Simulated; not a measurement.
**Magnetic state of Gd in Im-3m, not its usual structure from several starts**

Wanted: the moments of Gd in Im-3m, not its usual structure and the energy of each order that was tried.

Main program and level: unnamed code; LDA with U = 6 eV on Gd f; plane-wave spin-polarised DFT, collinear, default PAW files, self-consistent single point.

Report form: the programs' logs are mostly left out.

This is not the structure that Gd takes at ambient pressure and room temperature (hexagonal, No. 194); it is a model or a phase of other conditions.

## (1) The starting structure

Symmetry: Im-3m, No. 229, cubic system. The conventional cell has a = 4.050 Å, b = 4.050 Å, c = 4.050 Å, α = 90.00°, β = 90.00°, γ = 90.00°. Nearest to Gd lie 8 Gd at 3.51 Å.

## (2) Order 1, typed as ferro +

The first start has every moment pointing the same way.

File input.yaml:

```yaml
crystal:
  lattice:
    - [-2.025, 2.025, 2.025]
    - [2.025, -2.025, 2.025]
    - [2.025, 2.025, -2.025]
  atoms:
    - { symbol: Gd, position: [0.0, 0.0, 0.0], spin: 7.0 }
magnetization:
  spin_polarized: true
kpoints:
  mp_grid: { grid: [12, 12, 12] }
hamiltonian:
  xc: lda
  hubbard: { sites: [{ species: Gd, l: f, u_eff: 6.0 }] }
scf:
  occupations: { method: fermi_dirac, width: 0.15 }
  lower_state_search: "off"
checkpoint:
  write: ground.run
  compress: false
  write_wavefunctions: false
  write_every: 100000
```

Command:

```bash
dft run input.yaml --threads 2 --pin off --max-ram 5120MiB --backend cpu --events-out ev --progress --plain --runs-dir out
```

Elapsed: 4 s, on 2 threads of Arm Neoverse V2, shared host; peak memory 0.33 GiB.

Site moment by atom:

| atom | site moment (μB) |
| --- | --- |
| Gd1 | 7.52 |

The run ends ferromagnetic, with moments up to 7.52 μB.

## (3) Run 2 (antiferro q=(1/2,1/2,1/2) +−)

Wavevectors q are in fractions of the reciprocal vectors of the first cell as typed.

Now an order with opposed moments, at the same cutoff and smearing.

The cell is doubled to 2 atoms to hold this order.

input.yaml, the sections that differ from step 2:

```yaml
crystal:
  lattice:
    - [-4.05, 4.05, 4.05]
    - [0.0, 0.0, 4.05]
    - [0.0, 4.05, 0.0]
  atoms:
    - { symbol: Gd, position: [0.0, 0.0, 0.0], spin: 7.0 }
    - { symbol: Gd, position: [0.5, 0.0, 0.0], spin: -7.0 }
kpoints:
  mp_grid: { grid: [6, 12, 12] }
output:
  write_density: true
  write_potential: true
  elf: true
  volumetric_format: npy
# magnetization, hamiltonian, scf, checkpoint: as in step 2
```

Wall time 7.5 s (2 threads); peak memory 0.44 GiB.

Site moment by atom:

| atom | site moment (μB) |
| --- | --- |
| Gd1 | 7.22 |
| Gd2 | -7.22 |

The run ends antiferromagnetic, with moments up to 7.22 μB, 83.5 meV an atom above the first run in free energy.

## (4) Start 3: antiferro q=(0,0,1/2) +−

The density is converged from the given moments; the state reached depends on that start.

This order needs a doubled cell of 2 atoms.

This run holds the same structure in another cell (a 7.015 → 3.507 Å, b 4.050 → 3.507 Å, c 4.050 → 7.015 Å, α 90.0 → 109.5°, β 54.7 → 109.5°, γ 54.7 → 109.5°).

input.yaml, the sections that differ from step 3:

```yaml
crystal:
  lattice:
    - [-2.025, 2.025, 2.025]
    - [2.025, -2.025, 2.025]
    - [4.05, 4.05, -4.05]
  atoms:
    - { symbol: Gd, position: [0.0, 0.0, 0.0], spin: 7.0 }
    - { symbol: Gd, position: [0.0, 0.0, 0.5], spin: -7.0 }
kpoints:
  mp_grid: { grid: [12, 12, 6] }
# magnetization, hamiltonian, scf, checkpoint: as in step 3
# output: removed
```

The job ended after 23 s (2 threads; peak memory 0.73 GiB).

Site moment by atom:

| atom | site moment (μB) |
| --- | --- |
| Gd1 | 7.36 |
| Gd2 | -7.36 |

The run ends antiferromagnetic, with moments up to 7.36 μB, 54.4 meV an atom above the first run in free energy.

## (5) Ranking

Lowest of the starts tried; no proof of the ground state. Ranking, by row:

| typed order | final state | order kept | energy over the lowest (meV an atom) | energy (meV a magnetic atom) | largest moment (μB) | net moment (μB a cell) | atoms |
| --- | --- | --- | --- | --- | --- | --- | --- |
| ferro + | ferromagnetic | yes | 0 | 0 | 7.516 | 7.853 | 1 |
| antiferro q=(0,0,1/2) +- | antiferromagnetic | yes | 54.45 | 54.45 | 7.357 | 0 | 2 |
| antiferro q=(1/2,1/2,1/2) +- | antiferromagnetic | yes | 83.52 | 83.52 | 7.223 | 0 | 2 |

## (6) Check by the couplings

Couplings from a run on the lowest state (constrained moments), the nearest shells, then any above a tenth of the largest J:

| pair | distance (Å) | mean J (meV) | range within the shell (meV) |
| --- | --- | --- | --- |
| Gd–Gd | 3.51 | 3.43 | 0 |
| Gd–Gd | 4.05 | 1.22 | 0 |
| Gd–Gd | 5.73 | -0.0224 | 0 |
| Gd–Gd | 6.72 | 0.0861 | 0 |
| Gd–Gd | 7.01 | -0.654 | 0 |
| Gd–Gd | 8.10 | 0.225 | 0 |
| Gd–Gd | 8.83 | 0.0983 | 0 |
| Gd–Gd | 9.06 | 0.0500 | 0 |

With E = −Σ J e·e over ordered pairs, summed pair by pair out to 11.46 Å, the orders cost (meV a magnetic atom):

| typed order | self-consistent | from the couplings |
| --- | --- | --- |
| ferro + | 0.0 | 0.0 |
| antiferro q=(0,0,1/2) +- | 54.4 | 41.9 |
| antiferro q=(1/2,1/2,1/2) +- | 83.5 | 65.2 |

## (7) What came out

| Item | Value |
| --- | --- |
| lowest state found | ferromagnetic (typed ferro +) |
| largest site moment in that state | 7.52 μB |
| net moment a cell in that state | 7.85 μB |
| next state | antiferromagnetic, 54.4 meV a magnetic atom higher |

In words: Of the runs that finished, the ferromagnetic state from the start «ferro +» lies lowest, with moments up to 7.52 μB, 54 meV a magnetic atom below the next, an antiferromagnetic state. The moments on Gd change by no more than 4 % between the orders, so they keep their size. The couplings rank the orders as the self-consistent runs do; the largest miss is 18.3 meV, on an order at 83.5 meV. These are free energies at a smearing of 0.15 eV; extrapolated to zero width the step to the next state is 70.1 meV a magnetic atom.

What this leaves open: Only free energies at a smearing of 0.15 eV are compared; with states at the Fermi level the differences shift at zero width. Only 3 distinct collinear end states were compared; further patterns, canted and longer-period orders are not in the ranking. The cell is a database entry; whether it is the phase that this substance takes at low temperature was not checked, so the results belong to this structure alone. The program's own search for lower states was off in the run that this rests on. The 4f shell is half filled, so it carries no orbital moment to first order.

[Logs and program files are shortened in this print: banners, set-up blocks, solver, clock and traceback lines can be left out without a mark of their own.]

[Logs are printed without paths, hosts, clocks, repeated set-up lines and the standing remarks that a program may print on its own settings, such as how far it seeks lower states.]

[Hosts, paths, dates, database ids (printed as entryN), source tags and the programs' standing remarks are cut or masked in the printed files.]

[Where a cell is said to come from a database of computed structures, the database is the Materials Project.]
